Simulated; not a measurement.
# MgCr2O4: which magnetic order is lowest

Wanted: the moments of MgCr2O4 and the energy of each order that was tried.

Program: an electronic-structure code. Level of theory: PBE with U = 3.5 eV on Cr d; plane-wave spin-polarised DFT, collinear, default PAW files, self-consistent single point. Results are calculated unless marked as measured.

This is a report of a sequence of runs, with most program output left out.

In doubt: warnings of the run leave room for a lower electronic state (step 2), so energies may not be the lowest and differences between runs may mislead.

## (1) The structure

Symmetry: Fd-3m, No. 227, cubic system. Conventional cell: a = 8.329 Å, b = 8.329 Å, c = 8.329 Å, α = 90.00°, β = 90.00°, γ = 90.00°. Nearest to Mg lie 4 O at 1.97 Å. Nearest to Cr lie 6 O at 1.99 Å. Nearest to O lie 1 Mg at 1.97 Å and 3 Cr at 1.99 Å. Farther neighbours and most contacts between anions are not listed.

## (2) Start 1: ferro ++++

The first start has every moment pointing the same way.

input.yaml

```yaml
crystal:
  lattice:
    - [0.0, 4.1644, 4.1644]
    - [4.1644, 0.0, 4.1644]
    - [4.1644, 4.1644, 0.0]
  atoms:
    - { symbol: Mg, position: [0.0, 0.0, 0.0] }
    - { symbol: Mg, position: [0.25, 0.25, 0.25] }
    - { symbol: Cr, position: [0.625, 0.625, 0.625], spin: 3.0 }
    - { symbol: Cr, position: [0.125, 0.625, 0.625], spin: 3.0 }
    - { symbol: Cr, position: [0.625, 0.625, 0.125], spin: 3.0 }
    - { symbol: Cr, position: [0.625, 0.125, 0.625], spin: 3.0 }
    - { symbol: O, position: [0.863715, 0.863715, 0.863715] }
    - { symbol: O, position: [0.841145, 0.386285, 0.386285] }
    - { symbol: O, position: [0.863715, 0.863715, 0.408855] }
    - { symbol: O, position: [0.386285, 0.841145, 0.386285] }
    - { symbol: O, position: [0.408855, 0.863715, 0.863715] }
    - { symbol: O, position: [0.386285, 0.386285, 0.386285] }
    - { symbol: O, position: [0.863715, 0.408855, 0.863715] }
    - { symbol: O, position: [0.386285, 0.386285, 0.841145] }
magnetization:
  spin_polarized: true
kpoints:
  mp_grid: { grid: [6, 6, 6] }
hamiltonian:
  xc: pbe
  hubbard: { sites: [{ species: Cr, l: d, u_eff: 3.5 }] }
scf:
  occupations: { method: fermi_dirac, width: 0.1 }
checkpoint:
  write: ground.run
  compress: false
  write_wavefunctions: false
  write_every: 100000
output:
  write_density: true
  write_potential: true
  elf: true
  volumetric_format: npy
```

Launch:

```bash
> dft run input.yaml --threads 4 --pin off --max-ram 15360MiB --backend cpu --events-out ev --progress --plain --runs-dir out
```

Elapsed: 13 s, on 4 threads of Arm Neoverse V2, shared host; peak memory 0.83 GiB.

Site moment by atom:

```csv
atom,site moment (μB)
Mg1,0.00
Mg2,0.00
Cr3,2.48
Cr4,2.48
Cr5,2.48
Cr6,2.48
O7,-0.02
O8,-0.02
O9,-0.02
O10,-0.02
O11,-0.02
O12,-0.02
O13,-0.02
O14,-0.02
```

The run ends ferromagnetic, with moments up to 2.48 μB.

Spin density in the ac plane at fractional y = 0.386, with atoms of O within 0.2 Å of it.

Ten even steps from '_' (-0.052 e/Å³) to '@' (0.087 e/Å³), each cell a mean:
```
--==----==++==----==----::::::::
--====----==++::--====--::::::::
--++**++--..____--++**++--::::::
--++%%%%++::....::++##%%++--::::
--++%%@@##==--::--==##@@%%++----
--==**%%##++======++**####**==--
--====++++====++****++==++++====
----------::--==****==--::------
----------..__::==++==::..__::--
--------====..__--====--..__++==
==------==++==..::==++==::..==++
==--------====----++####++----==
------------------++%%@@%%++----
------------------==**%%%%**==--
------------------====++++++====
--------====--------------------
```
Columns run along a (5.9 Å), rows up along c (5.9 Å). Atoms in or near the plane, at fractional coordinates: O at (0.84, 0.39), O at (0.39, 0.39), O at (0.86, 0.86), O at (0.39, 0.84).

Valence density in the ac plane at fractional y = 0.386, with atoms of O within 0.2 Å of it. It is the smooth field of the valence electrons, not physical close to the nuclei.

Values in e/Å³, 16 rows by 16 columns, each cell a mean:
```
0.2 0.1 0.1 0.4 1.3 2.3 1.7 0.6 0.2 0.1 0.2 0.6 2.1 3.7 2.6 0.8
0.5 0.2 0.1 0.4 1.8 4.9 5.4 2.4 0.5 0.2 0.1 0.5 2.1 5.6 6.1 2.6
1.0 0.3 0.2 0.3 1.1 4.1 6.7 4.7 1.2 0.3 0.2 0.3 1.0 3.5 5.6 3.7
0.9 0.3 0.2 0.2 0.5 1.6 3.7 3.7 1.5 0.4 0.2 0.2 0.3 1.0 2.1 2.1
0.4 0.2 0.2 0.2 0.2 0.4 0.9 1.3 0.9 0.4 0.2 0.2 0.2 0.3 0.5 0.6
0.2 0.1 0.1 0.2 0.2 0.2 0.3 0.4 0.4 0.3 0.2 0.2 0.2 0.2 0.1 0.2
0.1 0.1 0.1 0.3 0.4 0.4 0.3 0.2 0.2 0.2 0.3 0.4 0.4 0.3 0.2 0.1
0.1 0.1 0.1 0.4 1.0 1.5 1.0 0.4 0.2 0.2 0.4 0.9 1.5 1.2 0.5 0.2
0.1 0.1 0.1 0.4 1.8 4.4 4.3 1.7 0.4 0.2 0.4 1.3 3.7 4.7 2.4 0.6
0.3 0.1 0.1 0.3 1.4 4.8 6.9 4.3 1.0 0.3 0.3 0.9 3.7 6.7 5.4 1.7
0.6 0.2 0.2 0.2 0.6 2.2 4.8 4.4 1.5 0.4 0.2 0.4 1.6 4.1 4.9 2.3
0.5 0.2 0.4 0.6 0.4 0.6 1.4 1.8 1.0 0.4 0.2 0.2 0.5 1.1 1.8 1.3
0.3 0.2 0.4 1.0 0.6 0.2 0.3 0.4 0.4 0.3 0.2 0.2 0.2 0.3 0.4 0.4
0.1 0.1 0.1 0.4 0.4 0.2 0.1 0.1 0.1 0.1 0.1 0.2 0.2 0.2 0.1 0.1
0.1 0.1 0.1 0.2 0.2 0.2 0.1 0.1 0.1 0.1 0.1 0.2 0.3 0.3 0.2 0.1
0.1 0.1 0.1 0.3 0.5 0.6 0.3 0.1 0.1 0.1 0.2 0.4 0.9 1.0 0.5 0.2
```
Columns run along a (5.9 Å), rows up along c (5.9 Å). Atoms in or near the plane, at fractional coordinates: O at (0.84, 0.39), O at (0.39, 0.39), O at (0.86, 0.86), O at (0.39, 0.84).

ELF in the ac plane at fractional y = 0.386, with atoms of O within 0.2 Å of it. It is the smooth field of the valence electrons, not physical close to the nuclei.

Ten even steps from '0' (0.04) to '9' (0.84), each cell a mean:
```
3027999820279998
6116987961169669
8303884783028869
8301488894103899
6200137874100267
2000111331011012
0003442000144310
0026998400379862
2027988840388798
6005974882178479
7001697894138889
7111169994114899
6012115763001367
2001100220000012
0000100000023310
0026776200268863
```
Columns run along a (5.9 Å), rows up along c (5.9 Å). Atoms in or near the plane, at fractional coordinates: O at (0.84, 0.39), O at (0.39, 0.39), O at (0.86, 0.86), O at (0.39, 0.84).

## (3) Order 2, typed as antiferro ++−−

Opposed moments come next; the k mesh has the same density, so that energies compare.

The shells start from the occupation matrices of the lowest run so far, in the hope that the orders share one orbital state.

input.yaml

```yaml
crystal:
  lattice:
    - [0.0, 4.1644, 4.1644]
    - [4.1644, 0.0, 4.1644]
    - [4.1644, 4.1644, 0.0]
  atoms:
    - { symbol: Mg, position: [0.0, 0.0, 0.0] }
    - { symbol: Mg, position: [0.25, 0.25, 0.25] }
    - { symbol: Cr, position: [0.625, 0.625, 0.625], spin: 3.0 }
    - { symbol: Cr, position: [0.125, 0.625, 0.625], spin: 3.0 }
    - { symbol: Cr, position: [0.625, 0.625, 0.125], spin: -3.0 }
    - { symbol: Cr, position: [0.625, 0.125, 0.625], spin: -3.0 }
    - { symbol: O, position: [0.863715, 0.863715, 0.863715] }
    - { symbol: O, position: [0.841145, 0.386285, 0.386285] }
    - { symbol: O, position: [0.863715, 0.863715, 0.408855] }
    - { symbol: O, position: [0.386285, 0.841145, 0.386285] }
    - { symbol: O, position: [0.408855, 0.863715, 0.863715] }
    - { symbol: O, position: [0.386285, 0.386285, 0.386285] }
    - { symbol: O, position: [0.863715, 0.408855, 0.863715] }
    - { symbol: O, position: [0.386285, 0.386285, 0.841145] }
magnetization:
  spin_polarized: true
kpoints:
  mp_grid: { grid: [6, 6, 6] }
hamiltonian:
  xc: pbe
  hubbard:
    occupation_matrices:
      a2_more:
        matrix:
          - [0.3318, 0.0062, 0.0062, 0.0, 0.0124]
          - [0.0062, 0.9896, 0.0003, 0.0107, -0.0003]
          - [0.0062, 0.0003, 0.9896, -0.0107, -0.0003]
          - [0.0, 0.0107, -0.0107, 0.3318, 0.0]
          - [0.0124, -0.0003, -0.0003, 0.0, 0.9896]
      a2_less:
        matrix:
          - [0.2321, -0.0037, -0.0037, 0.0, -0.0074]
          - [-0.0037, 0.0797, 0.0011, -0.0064, -0.0011]
          - [-0.0037, 0.0011, 0.0797, 0.0064, -0.0011]
          - [0.0, -0.0064, 0.0064, 0.2321, 0.0]
          - [-0.0074, -0.0011, -0.0011, 0.0, 0.0797]
      a3_more:
        matrix:
          - [0.3318, -0.0062, 0.0062, 0.0, -0.0124]
          - [-0.0062, 0.9896, -0.0003, -0.0107, -0.0003]
          - [0.0062, -0.0003, 0.9896, -0.0107, 0.0003]
          - [0.0, -0.0107, -0.0107, 0.3318, 0.0]
          - [-0.0124, -0.0003, 0.0003, 0.0, 0.9896]
      a3_less:
        matrix:
          - [0.2321, 0.0037, -0.0037, 0.0, 0.0074]
          - [0.0037, 0.0797, -0.0011, 0.0064, -0.0011]
          - [-0.0037, -0.0011, 0.0797, 0.0064, 0.0011]
          - [0.0, 0.0064, 0.0064, 0.2321, 0.0]
          - [0.0074, -0.0011, 0.0011, 0.0, 0.0797]
      a4_more:
        matrix:
          - [0.3318, -0.0062, -0.0062, 0.0, 0.0124]
          - [-0.0062, 0.9896, 0.0003, -0.0107, 0.0003]
          - [-0.0062, 0.0003, 0.9896, 0.0107, 0.0003]
          - [0.0, -0.0107, 0.0107, 0.3318, 0.0]
          - [0.0124, 0.0003, 0.0003, 0.0, 0.9896]
      a4_less:
        matrix:
          - [0.2321, 0.0037, 0.0037, 0.0, -0.0074]
          - [0.0037, 0.0797, 0.0011, 0.0064, 0.0011]
          - [0.0037, 0.0011, 0.0797, -0.0064, 0.0011]
          - [0.0, 0.0064, -0.0064, 0.2321, 0.0]
          - [-0.0074, 0.0011, 0.0011, 0.0, 0.0797]
      a5_more:
        matrix:
          - [0.3318, 0.0062, -0.0062, 0.0, -0.0124]
          - [0.0062, 0.9896, -0.0003, 0.0107, 0.0003]
          - [-0.0062, -0.0003, 0.9896, 0.0107, -0.0003]
          - [0.0, 0.0107, 0.0107, 0.3318, 0.0]
          - [-0.0124, 0.0003, -0.0003, 0.0, 0.9896]
      a5_less:
        matrix:
          - [0.2321, -0.0037, 0.0037, 0.0, 0.0074]
          - [-0.0037, 0.0797, -0.0011, -0.0064, 0.0011]
          - [0.0037, -0.0011, 0.0797, -0.0064, -0.0011]
          - [0.0, -0.0064, -0.0064, 0.2321, 0.0]
          - [0.0074, 0.0011, -0.0011, 0.0, 0.0797]
    sites:
      - { site: 2, l: d, u_eff: 3.5, starting_ns: [{ spin: up, occupation_matrix: a2_more }, { spin: down, occupation_matrix: a2_less }] }
      - { site: 3, l: d, u_eff: 3.5, starting_ns: [{ spin: up, occupation_matrix: a3_more }, { spin: down, occupation_matrix: a3_less }] }
      - { site: 4, l: d, u_eff: 3.5, starting_ns: [{ spin: up, occupation_matrix: a4_less }, { spin: down, occupation_matrix: a4_more }] }
      - { site: 5, l: d, u_eff: 3.5, starting_ns: [{ spin: up, occupation_matrix: a5_less }, { spin: down, occupation_matrix: a5_more }] }
scf:
  occupations: { method: fermi_dirac, width: 0.1 }
  lower_state_search: "off"
checkpoint:
  write: ground.run
  compress: false
  write_wavefunctions: false
  write_every: 100000
```

Elapsed: 35 s, on 4 threads; peak memory 1.6 GiB.

Site moment by atom:

```csv
atom,site moment (μB)
Mg1,0.00
Mg2,0.00
Cr3,2.44
Cr4,2.44
Cr5,-2.44
Cr6,-2.44
O7,0.00
O8,0.00
O9,0.00
O10,0.00
O11,0.00
O12,0.00
O13,0.00
O14,0.00
```

The run ends antiferromagnetic, with moments up to 2.44 μB, 4.77 meV an atom below the first run in free energy.

## (4) Run 3 (ferri +++−)

A self-consistent run from these starting moments shows which magnetic state they lead to.

The shells start from the occupation matrices of the lowest run so far, in the hope that the orders share one orbital state.

input.yaml

```yaml
crystal:
  lattice:
    - [0.0, 4.1644, 4.1644]
    - [4.1644, 0.0, 4.1644]
    - [4.1644, 4.1644, 0.0]
  atoms:
    - { symbol: Mg, position: [0.0, 0.0, 0.0] }
    - { symbol: Mg, position: [0.25, 0.25, 0.25] }
    - { symbol: Cr, position: [0.625, 0.625, 0.625], spin: 3.0 }
    - { symbol: Cr, position: [0.125, 0.625, 0.625], spin: 3.0 }
    - { symbol: Cr, position: [0.625, 0.625, 0.125], spin: 3.0 }
    - { symbol: Cr, position: [0.625, 0.125, 0.625], spin: -3.0 }
    - { symbol: O, position: [0.863715, 0.863715, 0.863715] }
    - { symbol: O, position: [0.841145, 0.386285, 0.386285] }
    - { symbol: O, position: [0.863715, 0.863715, 0.408855] }
    - { symbol: O, position: [0.386285, 0.841145, 0.386285] }
    - { symbol: O, position: [0.408855, 0.863715, 0.863715] }
    - { symbol: O, position: [0.386285, 0.386285, 0.386285] }
    - { symbol: O, position: [0.863715, 0.408855, 0.863715] }
    - { symbol: O, position: [0.386285, 0.386285, 0.841145] }
magnetization:
  spin_polarized: true
kpoints:
  mp_grid: { grid: [6, 6, 6] }
hamiltonian:
  xc: pbe
  hubbard:
    occupation_matrices:
      a2_more:
        matrix:
          - [0.3227, 0.0118, 0.0075, -0.0053, 0.0219]
          - [0.0118, 0.9865, 0.0009, 0.0185, -0.0015]
          - [0.0075, 0.0009, 0.9885, -0.013, -0.0009]
          - [-0.0053, 0.0185, -0.013, 0.3288, 0.001]
          - [0.0219, -0.0015, -0.0009, 0.001, 0.9865]
      a2_less:
        matrix:
          - [0.2413, -0.0016, -0.0027, 0.0028, -0.0031]
          - [-0.0016, 0.0814, -0.0002, -0.0027, -0.0011]
          - [-0.0027, -0.0002, 0.0831, 0.0046, 0.0002]
          - [0.0028, -0.0027, 0.0046, 0.2381, -0.0001]
          - [-0.0031, -0.0011, 0.0002, -0.0001, 0.0814]
      a3_more:
        matrix:
          - [0.3227, -0.0118, 0.0075, -0.0053, -0.0219]
          - [-0.0118, 0.9865, -0.0009, -0.0185, -0.0015]
          - [0.0075, -0.0009, 0.9885, -0.013, 0.0009]
          - [-0.0053, -0.0185, -0.013, 0.3288, -0.001]
          - [-0.0219, -0.0015, 0.0009, -0.001, 0.9865]
      a3_less:
        matrix:
          - [0.2413, 0.0016, -0.0027, 0.0028, 0.0031]
          - [0.0016, 0.0814, 0.0002, 0.0027, -0.0011]
          - [-0.0027, 0.0002, 0.0831, 0.0046, -0.0002]
          - [0.0028, 0.0027, 0.0046, 0.2381, 0.0001]
          - [0.0031, -0.0011, -0.0002, 0.0001, 0.0814]
      a4_more:
        matrix:
          - [0.3227, -0.0118, -0.0075, -0.0053, 0.0219]
          - [-0.0118, 0.9865, 0.0009, -0.0185, 0.0015]
          - [-0.0075, 0.0009, 0.9885, 0.013, 0.0009]
          - [-0.0053, -0.0185, 0.013, 0.3288, 0.001]
          - [0.0219, 0.0015, 0.0009, 0.001, 0.9865]
      a4_less:
        matrix:
          - [0.2413, 0.0016, 0.0027, 0.0028, -0.0031]
          - [0.0016, 0.0814, -0.0002, 0.0027, 0.0011]
          - [0.0027, -0.0002, 0.0831, -0.0046, -0.0002]
          - [0.0028, 0.0027, -0.0046, 0.2381, -0.0001]
          - [-0.0031, 0.0011, -0.0002, -0.0001, 0.0814]
      a5_more:
        matrix:
          - [0.3227, 0.0118, -0.0075, -0.0053, -0.0219]
          - [0.0118, 0.9865, -0.0009, 0.0185, 0.0015]
          - [-0.0075, -0.0009, 0.9885, 0.013, -0.0009]
          - [-0.0053, 0.0185, 0.013, 0.3288, -0.001]
          - [-0.0219, 0.0015, -0.0009, -0.001, 0.9865]
      a5_less:
        matrix:
          - [0.2413, -0.0016, 0.0027, 0.0028, 0.0031]
          - [-0.0016, 0.0814, 0.0002, -0.0027, 0.0011]
          - [0.0027, 0.0002, 0.0831, -0.0046, 0.0002]
          - [0.0028, -0.0027, -0.0046, 0.2381, 0.0001]
          - [0.0031, 0.0011, 0.0002, 0.0001, 0.0814]
    sites:
      - { site: 2, l: d, u_eff: 3.5, starting_ns: [{ spin: up, occupation_matrix: a2_more }, { spin: down, occupation_matrix: a2_less }] }
      - { site: 3, l: d, u_eff: 3.5, starting_ns: [{ spin: up, occupation_matrix: a3_more }, { spin: down, occupation_matrix: a3_less }] }
      - { site: 4, l: d, u_eff: 3.5, starting_ns: [{ spin: up, occupation_matrix: a4_more }, { spin: down, occupation_matrix: a4_less }] }
      - { site: 5, l: d, u_eff: 3.5, starting_ns: [{ spin: up, occupation_matrix: a5_less }, { spin: down, occupation_matrix: a5_more }] }
scf:
  occupations: { method: fermi_dirac, width: 0.1 }
  lower_state_search: "off"
checkpoint:
  write: ground.run
  compress: false
  write_wavefunctions: false
  write_every: 100000
```

Elapsed: 65 s, on 4 threads; peak memory 2.2 GiB; 4.1 min of CPU time.

Site moment by atom:

```
atom  site moment (μB)
 Mg1              0.00
 Mg2              0.00
 Cr3              2.46
 Cr4              2.46
 Cr5              2.46
 Cr6             -2.42
  O7             -0.01
  O8             -0.01
  O9             -0.01
 O10             -0.02
 O11             -0.01
 O12             -0.01
 O13             -0.02
 O14             -0.01
```

The run ends ferrimagnetic, with moments up to 2.46 μB, 3.60 meV an atom below the first run in free energy.

## (5) Order 4, typed as ferro ++++

The same order again, its shells started from the orbital state of the lowest run.

input.yaml: that of step 4 with these lines changed.

```diff
@@ -11,3 +11,3 @@
     - { symbol: Cr, position: [0.625, 0.625, 0.125], spin: 3.0 }
-    - { symbol: Cr, position: [0.625, 0.125, 0.625], spin: -3.0 }
+    - { symbol: Cr, position: [0.625, 0.125, 0.625], spin: 3.0 }
     - { symbol: O, position: [0.863715, 0.863715, 0.863715] }
@@ -88,3 +88,3 @@
       - { site: 4, l: d, u_eff: 3.5, starting_ns: [{ spin: up, occupation_matrix: a4_more }, { spin: down, occupation_matrix: a4_less }] }
-      - { site: 5, l: d, u_eff: 3.5, starting_ns: [{ spin: up, occupation_matrix: a5_less }, { spin: down, occupation_matrix: a5_more }] }
+      - { site: 5, l: d, u_eff: 3.5, starting_ns: [{ spin: up, occupation_matrix: a5_more }, { spin: down, occupation_matrix: a5_less }] }
 scf:
```

Elapsed: 36 s, on 4 threads; peak memory 1.2 GiB; 2.3 min of CPU time.

The run ends ferromagnetic, with moments up to 2.48 μB.

It ends on the same state as the earlier run of this order.

## (6) Energies of the orders

Lowest of the starts tried; no proof of the ground state. Ranking, by row:

```csv
typed order,final state,order kept,energy over the lowest (meV an atom),energy (meV a magnetic atom),largest moment (μB),net moment (μB a cell),atoms
antiferro ++--,antiferromagnetic,yes,0,0,2.444,0,14
ferri +++-,ferrimagnetic,yes,1.173,4.104,2.462,6,14
ferro ++++,ferromagnetic,yes,4.774,16.71,2.48,12,14
```

## (7) Against a Heisenberg model

Couplings from a run on the lowest state (constrained moments), the nearest shells, then any above a tenth of the largest J:

```csv
pair,distance (Å),mean J (meV),range within the shell (meV)
Cr–Cr,2.94,-2.20,1.1
Cr–Cr,5.10,0.0457,0.0067
Cr–Cr,5.89,-0.0955,0.10
Cr–Cr,6.58,0.0262,0
Cr–Cr,7.79,0.00171,0
Cr–Cr,8.33,-0.00207,0
```

With E = −Σ J e·e over ordered pairs, summed pair by pair out to 8.83 Å, the orders cost (meV a magnetic atom):

```
   typed order  self-consistent  from the couplings
antiferro ++--              0.0                 0.0
    ferri +++-              4.1                 7.0
    ferro ++++             16.7                19.3
```

## (8) Outcome

```
lowest state found                : antiferromagnetic (typed antiferro ++−−)
largest site moment in that state : 2.44 μB
net moment a cell in that state   : 0 μB
next state                        : ferrimagnetic, 4.10 meV a magnetic atom higher
```

**Reading.** Of the runs that finished, the antiferromagnetic state from the start «antiferro ++−−» lies lowest, with moments up to 2.44 μB, 4.1 meV a magnetic atom below the next, a ferrimagnetic state. The moments on Cr change by no more than 3 % between the orders, so they keep their size. A coupling run on the lowest state with moments reads a negative rotation (-1.3 meV a cell at q = (0.33, 0.00, 0.33) of its cell, a point of a coarse mesh), so another order, collinear or not, may lie lower; for orders in the ranking the self-consistent energies outweigh this reading. The couplings rank the orders as the self-consistent runs do; the largest miss is 2.93 meV, on an order at 4.10 meV.

To bear in mind: Only 3 distinct collinear end states were compared; further patterns, canted and longer-period orders are not in the ranking. The cell is a database entry; whether it is the phase that this substance takes at low temperature was not checked, so the results belong to this structure alone. The program's own search for lower states was off in the run that this rests on.

[Logs and program files are shortened in this print: banners, set-up blocks, solver, clock and traceback lines can be left out without a mark of their own.]

[Logs are printed without paths, hosts, clocks, repeated set-up lines and the standing remarks that a program may print on its own settings, such as how far it seeks lower states.]

[Hosts, paths, dates, database ids (printed as entryN), source tags and the programs' standing remarks are cut or masked in the printed files.]

[Where a cell is said to come from a database of computed structures, the database is the Materials Project.]
